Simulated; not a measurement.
# Ti (P6_3/mmc, 2 atoms in the cell) under biaxial strain in the (0001) plane, that of a and b, part 2 of 2

Aim: how do the optical modes of Ti (P6_3/mmc, 2 atoms in the cell) shift and split under this strain?

DFT LDA, scalar-relativistic, plane waves, PAW; PAW set soft_1.

So far, highest optical mode at the zone centre (no LO-TO term) (cm⁻¹): step 5 (zone-centre response at rest) 203; step 7 (strain 4 %) 241.

## (8) A member of the series: biaxial strain of -4 % in the (0001) plane, that of a and b (continued)

Step by step:

```
step  energy less that of the first step (eV)  largest force component (eV/Å)  pressure (GPa)  volume (Å³)
   1                                   0.0000                          0.0000            7.05        30.54
   2                                  -0.0025                          0.0000            5.20        30.92
   3                                  -0.0025                          0.0000            5.30        30.90
  4*                                  -0.0026                          0.0000            5.30        30.90
```

Relaxation steps marked * repeat the geometry before them on a plane-wave basis chosen anew for their cell, so energy and pressure can jump there.

Forces are held to the 24 operations that the run works with; a distortion that breaks them can't arise in this run.

```
conventional cell, symmetrised  before  after  change
                         a (Å)   2.749  2.749  +0.0 %
                         b (Å)   2.749  2.749  +0.0 %
                         c (Å)   4.667  4.721  +1.2 %
              volume (Å³/atom)   15.27  15.45  +1.2 %
```

The relaxed structure:

```xyz
2
Lattice="2.7490 0.0000 0.0000 -1.3745 2.3807 0.0000 0.0000 0.0000 4.7211" Properties=species:S:1:pos:R:3 pbc="T T T"
Ti    0.0000    1.5872    1.1803
Ti    1.3745    0.7936    3.5408
```

Numbers from this step:

```yaml
pressure: 5.301 GPa
volume_per_atom: 15.45 Å³
```

The forces vanish by symmetry.

## (9) Zone-centre modes of the member: biaxial strain of -4 % in the (0001) plane, that of a and b

The zone-centre modes follow for biaxial strain of -4 % in the (0001) plane, that of a and b.

Input file input.yaml:

```yaml
crystal:
  lattice:
    - [2.749037806, 0.0, 0.0]
    - [-1.374518903, 2.380736576, 0.0]
    - [0.0, 0.0, 4.7211234595]
  atoms:
    - { symbol: Ti, position: [0.3333333333, 0.6666666667, 0.25] }
    - { symbol: Ti, position: [0.6666666667, 0.3333333333, 0.75] }
kpoints:
  mp_grid: { grid: [18, 18, 12] }
hamiltonian:
  xc: lda
  pseudopotentials: { kind: paw, paw: { folder: soft_1 }, xc_functional: pbe }
scf:
  occupations: { method: methfessel_paxton, width: 0.2 }
output:
  eigenvalues: true
phonons:
  method: dfpt
```

Command:

```bash
dft run input.yaml --threads 4 --pin off --max-ram 10240MiB --backend cpu --events-out ev --progress --plain --runs-dir out
```

It took 52 s on 4 threads of Intel Xeon at 2.50GHz (Skylake/Cascade Lake), shared host; peak memory 1.4 GiB; 2.9 min of CPU time.

Numbers from this step:

```yaml
sum_rule_residual_before_enforcement: 1.92e-5 eV/Å²
highest_optical_mode_at_the_zone_centre_no_lo_to_term: 237.9 cm⁻¹
lowest_optical_zone_centre_mode: 94 cm⁻¹
```

Patterns of degenerate modes are one choice out of their space. Modes at Γ:

```
mode  frequency (cm⁻¹)  symmetry
   1               0.0  acoustic
   2               0.0  acoustic
   3               0.0  acoustic
   4              94.0       E2g
   5              94.0       E2g
   6             237.9       B1g
```

Displacements in mode 4 (94.0 cm⁻¹), the largest set to 1:
```
Ti1  0.00  1.00  0.00
Ti2  0.00 -1.00  0.00
```

Displacements in mode 6 (237.9 cm⁻¹), the largest set to 1:
```
Ti1  0.00  0.00 -1.00
Ti2  0.00  0.00  1.00
```

The lowest optical mode is real, 94.0 cm⁻¹, and the highest lies at 237.9 cm⁻¹.

Between step 5 and this run (strain -4 %) the value for the highest optical mode at the zone centre (no LO-TO term) moves from 203 cm⁻¹ to 238 cm⁻¹ (+17 %).

## (10) All members side by side

The members are set side by side, also those not shown above.

Stress is positive in compression; energies are extrapolated to zero smearing, and E0 is that at rest; the edges not held and the atoms are relaxed in each cell; all runs use 18×18×12 k points and Methfessel-Paxton smearing of 0.2 eV. State of the crystal along the series:

```
strain (%)  in-plane stress (GPa)  free strain along c (%)  E - E0 (meV/atom)
        -4                  7.954                    4.127              33.02
        -3                  6.167                    2.923              18.77
        -2                  4.151                    1.868              8.347
        -1                  2.063                   0.9097              2.088
         0               0.002935                        0                  0
         1                 -1.994                  -0.8756              1.967
         2                 -3.913                    -1.71              7.882
         3                 -5.675                    -2.55              17.59
         4                 -7.209                   -3.445              30.73
```

Optical modes are counted from below at rest and tracked from member to member by their patterns, and modes that stay within 0.3 cm⁻¹ of each other stand once; labels, where given, are those at rest; the edges not held and the atoms are relaxed in each cell; all runs use 18×18×12 k points and Methfessel-Paxton smearing of 0.2 eV. Optical modes along the series:

```
strain (%)  optical mode 1 E2g (cm⁻¹)  optical mode 2 B1g (cm⁻¹)
        -4                         94                      237.9
        -3                      99.57                      227.1
        -2                        105                      214.1
        -1                        110                        204
         0                      114.1                      202.8
         1                      117.6                      210.1
         2                      120.7                      220.7
         3                      123.4                      231.3
         4                      125.8                      240.8
```

Value and slope at zero strain of a cubic (a lower polynomial where under five rows exist) through the rows within 2 % of rest. Slopes at rest:

```
              mode  frequency (cm⁻¹)  shift per percent of strain (cm⁻¹)  shift per GPa of compressive stress (cm⁻¹)
optical mode 1 E2g             114.1                                 3.8                                       -1.87
optical mode 2 B1g             203.2                                3.51                                       -1.72
```

## (11) Outcome

| Quantity | Value |
| --- | --- |
| members | 9 |
| highest optical mode at the zone centre (no LO-TO term), at rest | 202.8 cm⁻¹ |
| biaxial modulus in the (0001) plane, that of a and b | 203 GPa |
| optical mode 1 E2g, shift per percent | 3.80 cm⁻¹ |
| optical mode 2 B1g, shift per percent | 3.51 cm⁻¹ |

In words: The stress changes by 2.03 GPa for each percent, a biaxial modulus of 203 GPa in the (0001) plane, that of a and b. For each percent the free edge responds with -0.89 %. Within 2 % of rest optical mode 2 B1g bends away from a straight line, so a single slope holds only near rest. The fastest shift in the table of slopes is 3.8 cm⁻¹ for each percent (optical mode 1 E2g), or -1.9 cm⁻¹ for each GPa of compressive stress. For small strain, the measured shift of a line that Raman or infrared light can see, divided by its slope, estimates the stress, if the state of stress is of this kind. These are harmonic frequencies at zero temperature: anharmonic shifts, linewidths and thermal expansion are left out. With no gap, or one that is small against the smearing, the frequencies hang on the k mesh and the smearing, most of all near Kohn anomalies. The PAW files were made for PBE; the program adapts parts of them to the functional of the run, but their partial waves stay those of PBE, an approximation that was not tested in this session. Only the zone centre was solved, so an instability at another wavevector cannot show here.

[Logs are printed without paths, hosts, clocks, repeated set-up lines and the standing remarks that a program may print on its own settings, such as how far it seeks lower states.]

[Hosts, paths, dates, database ids (printed as entryN), source tags and the programs' standing remarks are cut or masked in the printed files.]
